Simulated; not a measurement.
**Screening in FeS2 (Marcasite)**

Wanted: ε∞ of FeS2 (Marcasite) from perturbation theory, a sum over states and the RPA step of G0W0, with cost.

Program: an electronic-structure code. Level of theory: linear response on PBE, plane waves, PAW. Results are calculated unless marked as measured.

Most raw output is cut from this account.

The database entry behind the starting cell differs from later determinations by our own check (an axis about 0.6 % short against later determinations), so it need not match the best structure at ambient conditions.

In doubt: one-shot GW on d or f shells is unsure (step 4), so the values of those runs are not to be relied on.

**1. The structure**

Symmetry: Pnnm, No. 58, orthorhombic system. The conventional cell has a = 4.440 Å, b = 5.390 Å, c = 3.370 Å, α = 90.00°, β = 90.00°, γ = 90.00°. Nearest to Fe lie 6 S at 2.21 to 2.24 Å. S has 3 Fe at 2.21 to 2.24 Å and 1 S at 2.25 Å nearest. Farther neighbours and most contacts between anions are not listed.

The cell and positions come from the Crystallography Open Database and are kept as given unless a step says otherwise. The default PAW set here is soft_2. Its files were made with PBE.

**2. Response to a homogeneous field**

The response to a uniform field gives ε∞, a yardstick for the screening that GW builds on its mesh.

This step: dielectric response by perturbation theory, PBE, plane waves, PAW.

The input, input.yaml:

```yaml
crystal:
  lattice:
    - [4.44, 0.0, 0.0]
    - [0.0, 5.39, 0.0]
    - [0.0, 0.0, 3.37]
  atoms:
    - { symbol: Fe, position: [0.0, 0.0, 0.0] }
    - { symbol: Fe, position: [0.5, 0.5, 0.5] }
    - { symbol: S, position: [0.203, 0.375, 0.0] }
    - { symbol: S, position: [0.297, 0.875, 0.5] }
    - { symbol: S, position: [0.797, 0.625, 0.0] }
    - { symbol: S, position: [0.703, 0.125, 0.5] }
kpoints:
  mp_grid: { grid: [6, 4, 6] }
hamiltonian:
  xc: pbe
scf:
  occupations: { method: fixed }
dielectric: {}
```

Command:

```sh
$ dft run input.yaml --threads 3 --pin off --max-ram 92160MiB --backend cuda --events-out ev --progress --plain --runs-dir out --devices 1 --max-vram 13GiB  # rebuilt from the run's record
```

Wall time 49 s (1 × NVIDIA H100 80GB HBM3 (shared by 6 runs) with 3 threads of AMD EPYC 7R13 (Zen 3), shared host); peak memory 1.9 GiB; 95 s of CPU time.

This step gave:

```
stated error of ε∞ : 0.068
```

One over ε∞ averages 0.05, well under the quarter of exact exchange in PBE0, which by this rule of thumb may open the gap too far.

High-frequency dielectric tensor:

```
21.75  0.00  0.00
 0.00 20.22  0.00
 0.00  0.00 18.32
```

Born effective charge (e), principal values of the symmetric part by kind of site:

| atom | atoms with these values | low | middle | high | mean |
| --- | --- | --- | --- | --- | --- |
| Fe1 | 2 | -5.66 | -3.95 | -3.66 | -4.42 |
| S3 | 4 | 1.83 | 2.01 | 2.79 | 2.21 |

In full for Fe1:

```
-4.42 -0.80  0.00
-0.73 -5.19  0.00
 0.00  0.00 -3.66
```

**3. Independent-particle spectrum**

The independent-particle spectrum shows where the oscillator strength lies, before excitons and local fields.

This step: independent-particle optics on PBE, plane waves, PAW.

Changes to input.yaml since step 2:

```diff
@@ -13,3 +13,3 @@
 kpoints:
-  mp_grid: { grid: [6, 4, 6] }
+  mp_grid: { grid: [6, 4, 8] }
 hamiltonian:
@@ -18,2 +18,4 @@
   occupations: { method: fixed }
-dielectric: {}
+  n_extra_bands: 55
+output:
+  optics: { e_range: [0, 25], de: 0.1, sigma: 0.2 }
```

Elapsed: 38 s, on 1 × NVIDIA H100 80GB HBM3 (shared by 6 runs) with 3 threads; peak memory 2.3 GiB.

This step gave:

```
ε∞ without local fields (xx, yy, zz)                                   : 22.35, 20.75, 18.74
electrons in the f-sum (xx, yy, zz)                                    : 33.17, 33.16, 32.98
bands in the explicit sum (the static value is completed to all bands) : 83
```

The sum gives ε∞ = 22.35, 20.75 and 18.74 without local fields.

Independent particles, no local fields, Gaussian width 0.2 eV. ε₂ against photon energy; read off at these points:

| photon energy (eV) | xx | yy | zz |
| --- | --- | --- | --- |
| 0.0 | 0 | 0 | 0 |
| 1.0 | 2.46 | 0.777 | 1.25 |
| 2.0 | 17.0 | 19.2 | 16.2 |
| 2.3 | 22.7 | 28.4 | 23.7 |
| 2.7 | 27.9 | 33.0 | 19.4 |
| 3.0 | 24.7 | 25.6 | 20.4 |
| 4.0 | 15.7 | 14.4 | 18.0 |
| 5.0 | 10.8 | 11.0 | 7.20 |
| 6.0 | 8.81 | 7.44 | 6.52 |
| 7.0 | 6.76 | 4.83 | 4.55 |
| 8.0 | 5.88 | 4.36 | 5.18 |
| 9.0 | 5.51 | 7.08 | 3.90 |
| 10.0 | 5.22 | 7.40 | 7.74 |
| 11.0 | 4.62 | 5.17 | 5.51 |
| 12.0 | 3.16 | 2.83 | 4.83 |
| 13.0 | 2.48 | 2.81 | 3.69 |
| 14.0 | 1.86 | 2.20 | 2.89 |
| 15.0 | 1.34 | 1.73 | 1.94 |
| 16.0 | 1.11 | 1.21 | 1.38 |
| 17.0 | 0.823 | 0.875 | 1.00 |
| 18.0 | 0.643 | 0.706 | 0.747 |
| 19.0 | 0.587 | 0.481 | 0.545 |
| 20.0 | 0.453 | 0.418 | 0.398 |
| 21.0 | 0.411 | 0.370 | 0.352 |
| 22.0 | 0.368 | 0.308 | 0.293 |
| 23.0 | 0.307 | 0.286 | 0.223 |
| 24.0 | 0.275 | 0.252 | 0.232 |
| 25.0 | 0.228 | 0.211 | 0.201 |

Independent particles, no local fields, Gaussian width 0.2 eV. Loss function against photon energy; read off at these points:

| photon energy (eV) | xx | yy | zz |
| --- | --- | --- | --- |
| 0.50 | 0 | 0 | 0 |
| 1.00 | 0.00257 | 0.00118 | 0.00210 |
| 1.50 | 0.0183 | 0.00810 | 0.0159 |
| 2.00 | 0.0205 | 0.0136 | 0.0177 |
| 2.50 | 0.0258 | 0.0237 | 0.0365 |
| 3.00 | 0.0392 | 0.0390 | 0.0437 |
| 3.50 | 0.0586 | 0.0614 | 0.0623 |
| 4.00 | 0.0635 | 0.0691 | 0.0554 |
| 4.50 | 0.0818 | 0.0870 | 0.0941 |
| 5.00 | 0.0906 | 0.0904 | 0.139 |
| 5.50 | 0.0864 | 0.101 | 0.136 |
| 6.00 | 0.110 | 0.124 | 0.153 |
| 6.50 | 0.115 | 0.151 | 0.181 |
| 7.00 | 0.135 | 0.195 | 0.216 |
| 7.50 | 0.165 | 0.218 | 0.168 |
| 8.00 | 0.168 | 0.222 | 0.192 |
| 8.50 | 0.160 | 0.192 | 0.241 |
| 9.00 | 0.174 | 0.125 | 0.196 |
| 9.50 | 0.164 | 0.137 | 0.129 |
| 10.00 | 0.170 | 0.135 | 0.128 |
| 10.50 | 0.186 | 0.125 | 0.144 |
| 11.00 | 0.186 | 0.136 | 0.167 |
| 11.50 | 0.167 | 0.151 | 0.197 |
| 12.00 | 0.190 | 0.191 | 0.189 |
| 12.50 | 0.217 | 0.252 | 0.191 |
| 13.00 | 0.249 | 0.246 | 0.212 |
| 13.50 | 0.242 | 0.248 | 0.212 |
| 14.00 | 0.262 | 0.265 | 0.207 |
| 14.50 | 0.280 | 0.281 | 0.224 |
| 15.00 | 0.311 | 0.282 | 0.243 |
| 15.50 | 0.356 | 0.287 | 0.262 |
| 16.00 | 0.384 | 0.322 | 0.280 |
| 16.50 | 0.406 | 0.340 | 0.302 |
| 17.00 | 0.457 | 0.389 | 0.355 |
| 17.50 | 0.519 | 0.444 | 0.382 |
| 18.00 | 0.633 | 0.489 | 0.408 |
| 18.50 | 0.769 | 0.534 | 0.471 |
| 19.00 | 0.840 | 0.649 | 0.505 |
| 19.50 | 0.934 | 0.836 | 0.610 |
| 20.00 | 1.14 | 1.02 | 0.747 |
| 20.50 | 1.43 | 1.23 | 0.978 |
| 21.00 | 1.71 | 1.41 | 1.19 |
| 21.50 | 1.94 | 1.80 | 1.50 |
| 22.00 | 2.25 | 2.30 | 1.79 |
| 22.50 | 2.57 | 2.81 | 2.45 |
| 23.00 | 3.02 | 3.21 | 3.43 |
| 23.50 | 3.47 | 3.63 | 4.26 |
| 24.00 | 3.62 | 3.96 | 4.30 |
| 24.50 | 3.87 | 4.45 | 4.31 |
| 24.70 | 4.00 | 4.41 | 4.45 |
| 25.00 | 3.86 | 4.19 | 4.54 |

**4. RPA screening from the G0W0 run**

Now the one-shot GW correction: screening in the RPA, then the self-energy of the levels asked for.

This step: G0W0 on PBE, plane waves, PAW.

input.yaml, the sections that differ from step 3:

```yaml
kpoints:
  mp_grid: { grid: [4, 4, 6] }
scf:
  occupations: { method: fixed }
gw:
  n_empty_bands: 638
  ecut_chi: 230.0
  qp_bands: [v2, c2]
  qp_kpoints: band_edges
  screening: { model: contour_deformation }
# crystal, hamiltonian: as in step 3
# output: removed
```

Elapsed: 3.3 min, on 1 × NVIDIA H100 80GB HBM3 (shared by 6 runs) with 3 threads; peak memory 4.2 GiB.

Numbers from this step:

| Quantity | Value |
| --- | --- |
| bands summed | 666 |
| RPA ε∞ on this mesh (eigenvalues) | 18.00, 19.92, 20.76 |
| plane waves in the screening matrix | 631 |
| G0W0 gap on the mesh | 0.7082 eV |
| k of the valence top | 0, 0, 0.3333 |
| k of the conduction bottom | 0, 0, 0 |
| starting gap on the mesh | 0.9165 eV |
| least direct G0W0 gap on the computed points | 1.056 eV |

The gap on the mesh goes from 0.92 eV to 0.71 eV, a correction of −0.21 eV, though a band edge has moved to another state.

Mean over the mesh in bins of 0.25 1/Å. The static inverse dielectric function, diagonal by length of q+G:

| length of q+G (Å⁻¹) | static inverse dielectric function, diagonal |
| --- | --- |
| 0.32 | 0.0718 |
| 0.51 | 0.104 |
| 0.76 | 0.157 |
| 1.01 | 0.223 |
| 1.26 | 0.291 |
| 1.51 | 0.363 |
| 1.76 | 0.430 |
| 2.00 | 0.493 |
| 2.25 | 0.555 |
| 2.51 | 0.612 |
| 2.75 | 0.661 |
| 3.00 | 0.704 |
| 3.25 | 0.743 |
| 3.51 | 0.776 |
| 3.76 | 0.806 |
| 4.25 | 0.855 |
| 4.50 | 0.876 |
| 4.75 | 0.895 |
| 5.00 | 0.911 |
| 5.25 | 0.925 |
| 5.50 | 0.936 |
| 5.75 | 0.946 |
| 6.00 | 0.954 |
| 6.25 | 0.960 |
| 6.50 | 0.966 |
| 6.75 | 0.971 |
| 7.00 | 0.975 |
| 7.25 | 0.979 |
| 7.50 | 0.982 |
| 7.70 | 0.984 |

**5. The values together**

Times are wall times on 1 × NVIDIA H100 80GB HBM3 (shared by 6 runs) with 3 threads of AMD EPYC 7R13 (Zen 3), shared host. The host was busy with other work, so they are no guide to cost.

| method | mesh | ε∞, low | middle | high | mean | time |
| --- | --- | --- | --- | --- | --- | --- |
| perturbation theory (local fields and xc kernel) | 6×4×6 (response on 480 points) | 18.32 | 20.22 | 21.75 | 20.10 | 49 s |
| sum over states (no local fields) | 6×4×8 | 18.74 | 20.75 | 22.35 | 20.61 | 38 s |
| RPA with local fields, on the GW mesh | 4×4×6 | 18.00 | 19.92 | 20.76 | 19.56 | 3.3 min |

**6. Results**

```
perturbation theory (local fields and xc kernel) : 18.32, 20.22, 21.75
sum over states (no local fields)                : 18.74, 20.75, 22.35
RPA with local fields, on the GW mesh            : 18.00, 19.92, 20.76
```

What this shows: Mean Born effective charge: Fe1 -4.42, S3 2.21 e. The ε₂ (xx) has its highest peak at 2.7 eV. The loss function (xx) has its highest peak at 24.7 eV. The sum without local fields gives 20.61 in the mean against 20.10 by perturbation theory; local fields lower ε∞ and the xc kernel gives part of it back, though the sum also carries the error of its own mesh. The RPA values on the 4×4×6 mesh average 0.97 times those of perturbation theory (means 19.56 and 20.10, which can hide unlike anisotropies). Without the xc kernel RPA should lie a little lower, and the mean does, by little. PBE usually puts the gap too low, which tends to raise ε∞. Ions are clamped, so the lattice part of the static constant is not in these numbers.

[Paths, hosts, dates, memory and timing lines, banners, echoed tables and standing remarks are left out of the program output.]

[Logs are printed without paths, hosts, clocks, repeated set-up lines and the standing remarks that a program may print on its own settings, such as how far it seeks lower states.]

[Runs of the session that timed out or met a known fault of the program may be left out.]

[Cells called generated may have been cut or substituted from an entry of the Crystallography Open Database or the Materials Project.]

[Hosts, paths, dates, database ids (printed as entryN), source tags and the programs' standing remarks are cut or masked in the printed files.]
